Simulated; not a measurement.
# LiNiPO4: paramagnetic NMR shifts

Wanted: contact shifts and dipolar anisotropies of 7Li, 31P and 17O in paramagnetic LiNiPO4 at 320 K.

Program: an electronic-structure code. Level of theory: DFT, PBEsol+U, plane-wave PAW, default files (PAW set soft_2), collinear spin, scalar-relativistic. Results are calculated unless marked as measured.

## 1. Starting point

Symmetry: Cmcm, No. 63, orthorhombic system. The conventional cell has a = 5.358 Å, b = 8.127 Å, c = 6.124 Å, α = 90.00°, β = 90.00°, γ = 90.00°. Nearest to Ni lie 6 O at 2.01 to 2.11 Å. P has 4 O at 1.53 to 1.58 Å nearest. Nearest to O lie 1 P at 1.58 Å and 1 Li at 2.06 Å and 2 Ni at 2.11 Å. Nearest to O lie 1 P at 1.53 Å and 1 Li at 1.92 Å and 1 Ni at 2.01 Å. Nearest to Li lie 4 O at 1.92 to 2.06 Å. Farther neighbours and most contacts between anions are not listed.

The cell is an entry of the Crystallography Open Database; it need not be the form that is stable at ambient conditions. The atoms were relaxed beforehand at this level of theory at fixed cell, with all moments parallel.

## 2. Saturated spin state

The hyperfine field is read from the state with all Ni moments parallel, which stands for the saturated paramagnet. A Hubbard U holds the open shell closer to the ion than the plain functional does, which changes how much spin reaches the ligands.

input.yaml

```yaml
crystal:
  lattice:
    - [2.679, -4.0636, 0.0]
    - [2.679, 4.0636, 0.0]
    - [0.0, 0.0, 6.1241]
  atoms:
    - { symbol: Ni, position: [0.0, 0.0, 0.5], spin: 2.0 }
    - { symbol: Ni, position: [0.0, 0.0, 0.0], spin: 2.0 }
    - { symbol: P, position: [0.3505813186, 0.6494186814, 0.75] }
    - { symbol: P, position: [0.6494186814, 0.3505813186, 0.25] }
    - { symbol: O, position: [0.297678793, 0.2374713145, 0.25] }
    - { symbol: O, position: [0.702321207, 0.7625286855, 0.75] }
    - { symbol: O, position: [0.2374713145, 0.297678793, 0.75] }
    - { symbol: O, position: [0.7625286855, 0.702321207, 0.25] }
    - { symbol: O, position: [0.75432703, 0.24567297, 0.4565593878] }
    - { symbol: O, position: [0.24567297, 0.75432703, 0.9565593878] }
    - { symbol: O, position: [0.24567297, 0.75432703, 0.5434406122] }
    - { symbol: O, position: [0.75432703, 0.24567297, 0.0434406122] }
    - { symbol: Li, position: [0.6714881251, 0.3285118749, 0.75] }
    - { symbol: Li, position: [0.3285118749, 0.6714881251, 0.25] }
magnetization:
  spin_polarized: true
kpoints:
  mp_grid: { grid: [6, 6, 4] }
scf:
  lower_state_search: "off"
  occupations: { method: fermi_dirac, width: 0.02 }
hamiltonian:
  xc: pbesol
  hubbard: [{ species: Ni, l: d, u_eff: 5 }]
output:
  efg:
    contact_densities: true
    quadrupole_moments_barn: { Ni: 0.162, O: -0.02558, Li: -0.0401 }
  forces: false
  write_density: true
  write_potential: true
  elf: true
  volumetric_format: npy
```

Run with:

```bash
> dft run input.yaml --threads 4 --pin off --max-ram 8192MiB --backend cpu --events-out ev --progress --plain --runs-dir out
```

Numbers of over 12 decimals in the logs are rounded to 6 here.

What it wrote:

```text
[a pick of lines, long numbers rounded; other set-up, energy and force rows are left out]
Functional definition: PBEsol
Crystal: 14 atoms, lattice volume = 133.339 Å³
Basis set: ecut = 420 eV, 2569 PW (Γ)
Symmetry: 8 space group operations
Magnetic group: BNS 63.457 (UNI 555), of the structure as read, at distance tolerance 5.1e-5 Å
k-points: 39 of 144
Functional: x = pbesol(κ = 0.804, μ = 0.123457), c = pbesol(β = 0.046)
SCF iter   1: F=—  HF=-18011.354041 eV  |F-HF|=—  |Δ(HF+E_count)|=         —  Δρ=2.97e-1 (↑8.39e-2 ↓2.97e-1)  dr2=1.62e2  dr2_m=1.53e1  M=0.454 μB ∫|m|=0.477 μB  β_m=0.30  ethr=3.10e-3  ⟨swp⟩=6.8  Hψ=22242  notcnv=0  defer=88
preconditioner: auto → Kerker (q_TF=auto, 2.601 Å⁻¹)  [metal: Δε(μ)=0.005 eV  Ē_g=16.641 eV  σ=0.020 eV  W_gap=0.06  n_scr=44 (ndim 8)  ℏωp=28.8 eV  f_vac=0.000  D(μ)=11.30/eV (n_scr^D=128)]
SCF iter   2: F=—  HF=-17986.581910 eV  |F-HF|=—  |Δ(HF+E_count)|=    2.48e1  Δρ=6.38e-2 (↑5.15e-2 ↓6.38e-2)  dr2=1.16e1  dr2_m=1.56e0  M=3.983 μB ∫|m|=4.015 μB  β_m=0.30  ethr=3.10e-3  ⟨swp⟩=4.0  Hψ=13470  notcnv=0  defer=562
SCF iter   3: F=—  HF=-17985.455196 eV  |F-HF|=—  |Δ(HF+E_count)|=    1.13e0  Δρ=4.65e-2 (↑3.31e-2 ↓4.65e-2)  dr2=5.40e0  dr2_m=8.55e-1  M=4.000 μB ∫|m|=4.050 μB  β_m=0.30  ethr=3.10e-3  ⟨swp⟩=2.3  Hψ=8755  notcnv=0  defer=749
SCF iter   4: F=—  HF=-17985.683247 eV  |F-HF|=—  |Δ(HF+E_count)|=   2.28e-1  Δρ=3.21e-2 (↑2.25e-2 ↓3.21e-2)  dr2=2.63e0  dr2_m=2.86e-1  M=4.000 μB ∫|m|=4.065 μB  β_m=0.63  ethr=3.10e-3  ⟨swp⟩=2.3  Hψ=6205  notcnv=0  defer=745
SCF iter   5: F=—  HF=-17987.087302 eV  |F-HF|=—  |Δ(HF+E_count)|=    1.40e0  Δρ=1.12e-2 (↑6.57e-3 ↓1.12e-2)  dr2=1.42e-1  dr2_m=5.40e-2  M=4.000 μB ∫|m|=4.102 μB  β_m=0.82  ethr=2.63e-3  ⟨swp⟩=3.2  Hψ=9290  notcnv=0  defer=787
SCF iter   6: F=—  HF=-17987.260686 eV  |F-HF|=—  |Δ(HF+E_count)|=   1.73e-1  Δρ=1.17e-2 (↑6.17e-3 ↓1.17e-2)  dr2=2.60e-1  dr2_m=1.35e-2  M=4.000 μB ∫|m|=4.097 μB  β_m=0.68  ethr=1.42e-4  ⟨swp⟩=3.4  Hψ=10194  notcnv=0  defer=822
SCF iter   7: F=—  HF=-17987.198228 eV  |F-HF|=—  |Δ(HF+E_count)|=   6.25e-2  Δρ=1.70e-3 (↑1.69e-3 ↓1.70e-3)  dr2=1.03e-2  dr2_m=9.24e-4  M=4.000 μB ∫|m|=4.088 μB  β_m=0.72  ethr=1.42e-4  ⟨swp⟩=2.8  Hψ=9295  notcnv=0  defer=820
SCF iter   8: F=—  HF=-17987.199850 eV  |F-HF|=—  |Δ(HF+E_count)|=   1.62e-3  Δρ=7.12e-4 (↑6.88e-4 ↓7.12e-4)  dr2=2.68e-3  dr2_m=5.00e-5  M=4.000 μB ∫|m|=4.084 μB  β_m=0.86  ethr=1.03e-5  ⟨swp⟩=2.3  Hψ=8005  notcnv=0  defer=822
SCF iter   9: F=—  HF=-17987.201449 eV  |F-HF|=—  |Δ(HF+E_count)|=   1.60e-3  Δρ=8.89e-4 (↑3.74e-4 ↓8.89e-4)  dr2=1.30e-3  dr2_m=1.38e-4  M=4.000 μB ∫|m|=4.081 μB  β_m=0.85  ethr=2.68e-6  ⟨swp⟩=2.1  Hψ=7925  notcnv=0  defer=822
SCF iter  10: F=—  HF=-17987.201394 eV  |F-HF|=—  |Δ(HF+E_count)|=   5.58e-5  Δρ=2.33e-4 (↑1.01e-4 ↓2.33e-4)  dr2=1.21e-4  dr2_m=1.50e-5  M=4.000 μB ∫|m|=4.082 μB  β_m=0.93  ethr=1.30e-6  ⟨swp⟩=2.1  Hψ=7367  notcnv=0  defer=822
[...]
SCF iter  12: F=—  HF=-17987.201620 eV  |F-HF|=—  |Δ(HF+E_count)|=   5.28e-5  Δρ=9.16e-5 (↑4.97e-5 ↓9.16e-5)  dr2=1.26e-5  dr2_m=1.72e-6  M=4.000 μB ∫|m|=4.082 μB  β_m=0.98  ethr=3.22e-8  ⟨swp⟩=2.1  Hψ=7489  notcnv=0  defer=822
SCF iter  13: F=—  HF=-17987.201656 eV  |F-HF|=—  |Δ(HF+E_count)|=   3.64e-5  Δρ=6.75e-5 (↑2.44e-5 ↓6.75e-5)  dr2=5.23e-6  dr2_m=1.09e-6  M=4.000 μB ∫|m|=4.082 μB  β_m=0.99  ethr=1.26e-8  ⟨swp⟩=2.4  Hψ=7580  notcnv=0  defer=822
SCF iter  14: F=—  HF=-17987.201681 eV  |F-HF|=—  |Δ(HF+E_count)|=   2.49e-5  Δρ=2.30e-5 (↑1.19e-5 ↓2.30e-5)  dr2=1.67e-6  dr2_m=1.04e-7  M=4.000 μB ∫|m|=4.082 μB  β_m=1.00  ethr=5.23e-9  ⟨swp⟩=2.5  Hψ=8614  notcnv=0  defer=822
SCF iter  15: F=—  HF=-17987.201683 eV  |F-HF|=—  |Δ(HF+E_count)|=   2.62e-6  Δρ=1.83e-5 (↑1.27e-5 ↓1.83e-5)  dr2=8.87e-7  dr2_m=2.20e-8  M=4.000 μB ∫|m|=4.082 μB  β_m=0.94  ethr=1.67e-9  ⟨swp⟩=2.2  Hψ=8155  notcnv=0  defer=822
SCF iter  16: F=—  HF=-17987.201683 eV  |F-HF|=—  |Δ(HF+E_count)|=   2.74e-8  Δρ=7.40e-6 (↑4.94e-6 ↓7.40e-6)  dr2=1.30e-7  dr2_m=4.53e-9  M=4.000 μB ∫|m|=4.082 μB  β_m=0.90  ethr=8.87e-10  ⟨swp⟩=2.0  Hψ=8285  notcnv=0  defer=822
iter 17 met the thresholds in force, and the SCF goes on: an eigenvalue changes by 0.90 meV, over its tolerance of 0.50 meV (output.eigenvalues, Limitations)
SCF iter  17: F=-17987.201683 eV  HF=-17987.201683 eV  |F-HF|=4.43e-8  |Δ(HF+E_count)|=   1.38e-8  Δρ=3.00e-6 (↑3.00e-6 ↓2.75e-6)  dr2=4.64e-8  dr2_m=4.51e-10  M=4.000 μB ∫|m|=4.082 μB  β_m=0.84  ethr=1.00e-10  ⟨swp⟩=13.7  Hψ=25233  notcnv=0
iter 18 met the thresholds in force, and the SCF goes on: an eigenvalue changes by 0.08 meV, over its tolerance of 0.05 meV (output.eigenvalues, Limitations)
SCF iter  18: F=-17987.201683 eV  HF=-17987.201683 eV  |F-HF|=3.82e-9  |Δ(HF+E_count)|=   7.57e-9  Δρ=1.53e-6 (↑1.31e-6 ↓1.53e-6)  dr2=7.48e-9  dr2_m=1.81e-10  M=4.000 μB ∫|m|=4.082 μB  β_m=1.00  ethr=4.64e-11  ⟨swp⟩=1.1  Hψ=12406  notcnv=0
SCF iter  19: F=-17987.201683 eV  HF=-17987.201683 eV  |F-HF|=1.35e-8  |Δ(HF+E_count)|=   2.77e-9  Δρ=2.21e-6 (↑1.72e-6 ↓2.21e-6)  dr2=1.54e-8  dr2_m=2.98e-10  M=4.000 μB ∫|m|=4.082 μB  ethr=7.48e-12  ⟨swp⟩=1.1  Hψ=12999  notcnv=0
SCF 1 converged in 19 iterations: F = -17987.201683 eV  dr2 = 1.54e-8
SCF converged after 19 iterations
an eigenvalue changed by more than its tolerance at an iteration that met the thresholds in force, so the SCF went on 2 times, its first undamped step at iteration 18: the last check found none over its tolerance
Magnetization: 4.0000 μB (52.0000 up, 48.0000 down)
Absolute magnetization: 4.0788 μB (∫|ρ↑−ρ↓|, with the PAW one-centre terms)
Per-site moments (μB) at R_I (Å): [(1.697426, 0.830890), (1.697426, 0.830890), (0.00555307, 0.629268), (0.00555307, 0.629268), (0.061119, 0.651066), (0.061119, 0.651066), (0.061119, 0.651066), (0.061119, 0.651066), (0.028097, 0.629268), (0.028097, 0.629268), (0.028097, 0.629268), (0.028097, 0.629268), (-0.000210476, 0.791601), (-0.000210476, 0.791601)]
Free energy (F): -17987.201683 eV
Fermi energy:    8.713222 eV
--- PAW observables at the nuclei: V_zz in 10²¹ V/m², potentials from the cell's mean, atoms counted from 1 ---
  atom   1  Ni V_zz =    -3.890672   η = 0.0723   by run symmetry: allowed   C_q = -15.2403 MHz
            electrostatic potential = -3565.472066 V   contact ρ = 130108.427098 e/Å³   contact ρ_s (e/Å³): all electrons -2.193849, valence +3.016098
  atom   2  Ni V_zz =    -3.890672   η = 0.0723   by run symmetry: allowed   C_q = -15.2403 MHz
            electrostatic potential = -3565.472066 V   contact ρ = 130108.427098 e/Å³   contact ρ_s (e/Å³): all electrons -2.193849, valence +3.016098
  atom   3  P  V_zz =    -1.288491   η = 0.8386   by run symmetry: allowed
            electrostatic potential = -1491.387126 V   contact ρ = 15949.957748 e/Å³   contact ρ_s (e/Å³): all electrons +0.270201, valence +0.265670
  atom   4  P  V_zz =    -1.288491   η = 0.8386   by run symmetry: allowed
            electrostatic potential = -1491.387126 V   contact ρ = 15949.957748 e/Å³   contact ρ_s (e/Å³): all electrons +0.270201, valence +0.265670
  atom   5  O  V_zz =    +8.989077   η = 0.3879   by run symmetry: allowed   C_q = -5.5599 MHz
            electrostatic potential = -622.024398 V   contact ρ = 2142.313611 e/Å³   contact ρ_s (e/Å³): all electrons +0.914135, valence +1.011977
  atom   6  O  V_zz =    +8.989077   η = 0.3879   by run symmetry: allowed   C_q = -5.5599 MHz
            electrostatic potential = -622.024398 V   contact ρ = 2142.313611 e/Å³   contact ρ_s (e/Å³): all electrons +0.914135, valence +1.011977
  atom   7  O  V_zz =    +8.989077   η = 0.3879   by run symmetry: allowed   C_q = -5.5599 MHz
            electrostatic potential = -622.024398 V   contact ρ = 2142.313611 e/Å³   contact ρ_s (e/Å³): all electrons +0.914135, valence +1.011977
  atom   8  O  V_zz =    +8.989077   η = 0.3879   by run symmetry: allowed   C_q = -5.5599 MHz
            electrostatic potential = -622.024398 V   contact ρ = 2142.313611 e/Å³   contact ρ_s (e/Å³): all electrons +0.914135, valence +1.011977
  atom   9  O  V_zz =    +9.456038   η = 0.5138   by run symmetry: allowed   C_q = -5.8488 MHz
            electrostatic potential = -622.584191 V   contact ρ = 2142.096079 e/Å³   contact ρ_s (e/Å³): all electrons +0.509165, valence +0.552021
  atom  10  O  V_zz =    +9.456038   η = 0.5138   by run symmetry: allowed   C_q = -5.8488 MHz
            electrostatic potential = -622.584191 V   contact ρ = 2142.096079 e/Å³   contact ρ_s (e/Å³): all electrons +0.509165, valence +0.552021
  atom  11  O  V_zz =    +9.456038   η = 0.5138   by run symmetry: allowed   C_q = -5.8488 MHz
            electrostatic potential = -622.584191 V   contact ρ = 2142.096079 e/Å³   contact ρ_s (e/Å³): all electrons +0.509165, valence +0.552021
  atom  12  O  V_zz =    +9.456038   η = 0.5138   by run symmetry: allowed   C_q = -5.8488 MHz
            electrostatic potential = -622.584191 V   contact ρ = 2142.096079 e/Å³   contact ρ_s (e/Å³): all electrons +0.509165, valence +0.552021
  atom  13  Li V_zz =    -0.240392   η = 0.0480   by run symmetry: allowed   C_q = +0.2331 MHz
            electrostatic potential = -170.870035 V   contact ρ = 93.020770 e/Å³   contact ρ_s (e/Å³): all electrons -0.002331, valence -0.002307
  atom  14  Li V_zz =    -0.240392   η = 0.0480   by run symmetry: allowed   C_q = +0.2331 MHz
            electrostatic potential = -170.870035 V   contact ρ = 93.020770 e/Å³   contact ρ_s (e/Å³): all electrons -0.002331, valence -0.002307
--- Band table (eV; the first three rows and the last of 78) ---
  k-point 0 ↑: bands = ["-96.4013", "-96.4008", "-56.9549", "-56.9461", "-56.9256", "-56.9245", "-56.8653", "-56.8639", "-35.2902", "-35.2894", "-13.7981", "-13.2807", "-11.1647", "-10.9826", "-10.9637", "-10.9195", "-10.9062", "-10.6208", "-2.0949", "-1.0703", "0.1300", "0.2163", "0.3911", "0.7136", "1.2960", "1.4812", "1.7492", "1.7849", "1.8009", "2.0795", "2.4589", "2.6202", "3.0784", "3.1362", "3.4193", "3.7020" [...]
  k-point 1 ↑: bands = ["-96.4012", "-96.4009", "-56.9536", "-56.9474", "-56.9254", "-56.9247", "-56.8651", "-56.8641", "-35.2900", "-35.2895", "-13.7360", "-13.3749", "-11.0768", "-10.9790", "-10.9574", "-10.9261", "-10.9052", "-10.6771", "-1.9568", "-1.2337", "0.2594", "0.2761", "0.4258", "0.6830", "1.0936", "1.0997", "1.5664", "1.6888", "1.8556", "2.1530", "2.7662", "2.8242", "2.9945", "3.4085", "3.5143", "3.6725" [...]
  k-point 2 ↑: bands = ["-96.4010", "-96.4010", "-56.9506", "-56.9506", "-56.9251", "-56.9251", "-56.8646", "-56.8646", "-35.2898", "-35.2898", "-13.5706", "-13.5706", "-10.9789", "-10.9789", "-10.9419", "-10.9419", "-10.8228", "-10.8228", "-1.6074", "-1.6074", "0.4435", "0.4435", "0.6232", "0.6232", "0.6822", "0.6822", "1.5608", "1.5608", "2.0163", "2.0163", "2.9611", "2.9611", "3.4544", "3.4544", "3.5318", "3.5318" [...]
  k-point 38 ↓: bands = ["-94.2040", "-94.2040", "-54.8055", "-54.8055", "-54.7735", "-54.7735", "-54.7213", "-54.7213", "-35.2903", "-35.2903", "-13.3199", "-13.3199", "-11.1499", "-11.1499", "-10.8131", "-10.8131", "-10.7594", "-10.7594", "-0.9745", "-0.9745", "0.5841", "0.5841", "1.5423", "1.5423", "2.0381", "2.0381", "2.6234", "2.6234", "3.1267", "3.1267", "3.6919", "3.6919", "4.0784", "4.0784", "4.3983", "4.3983 [...]
Occupation matrices written to <dir>
```

Elapsed: 25 s, on 4 threads of Arm Neoverse V2, shared host; peak memory 0.97 GiB; 96 s of CPU time.

The cell holds 4.00 μB on 2 Ni, so S = 1.00. The contact field is B = (2μ₀/3) μB ρ_s, 7.769 T for 1 e/Å³, and A_iso = γB/(2πS) sums over all ions. The valence part leaves out the polarisation of the shells that the files keep in the core (H has none; for Li and Na most or all inner electrons count as valence):

```
site  atom  atoms in cell                            links to Ni  field (T)  valence part (T)  A_iso (MHz)
  Li    13              2  6 Ni through links of 103 to 109° (6)    -0.0181           -0.0179       -0.300
   P     3              2  6 Ni through links of 127 to 132° (6)       2.10              2.06         36.2
O(1)     5              4               bonded to 2 Ni at 2.11 Å       7.10              7.86        -41.0
O(2)     9              4               bonded to 1 Ni at 2.01 Å       3.96              4.29        -22.8
```

Spin density in the bc plane of the conventional cell at fractional x = 0.000, with atoms of Ni and P and O and Li within 0.2 Å of it.

Ten even steps from '_' (0.0 e/Å³) to '@' (5.2 e/Å³), each cell a mean:
```
++..______________________________________..--
______________________________________________
______________________________________________
______________________________________________
______________________________________________
______________________________________________
______________________________________________
++________________________________________..--
@@--______________________________________..**
..____________________________________________
______________________________________________
______________________________________________
______________________________________________
______________________________________________
______________________________________________
..____________________________________________
@@--______________________________________..**
```
Columns run along b (8.1 Å), rows up along c (6.1 Å), edges of the conventional cell, whose origin can differ from the input's. Atoms in or near the plane, at fractional coordinates: Ni at (0.00, 0.50), Ni at (0.00, 0.00), P at (0.65, 0.75), P at (0.35, 0.25), O at (0.25, 0.46), O at (0.75, 0.96), O at (0.75, 0.54), O at (0.25, 0.04), Li at (0.33, 0.75), Li at (0.67, 0.25).

(Part 1 of 2 ends here.)

[Logs are printed without paths, hosts, clocks, repeated set-up lines and the standing remarks that a program may print on its own settings, such as how far it seeks lower states.]

[Hosts, paths, dates, database ids (printed as entryN), source tags and the programs' standing remarks are cut or masked in the printed files.]
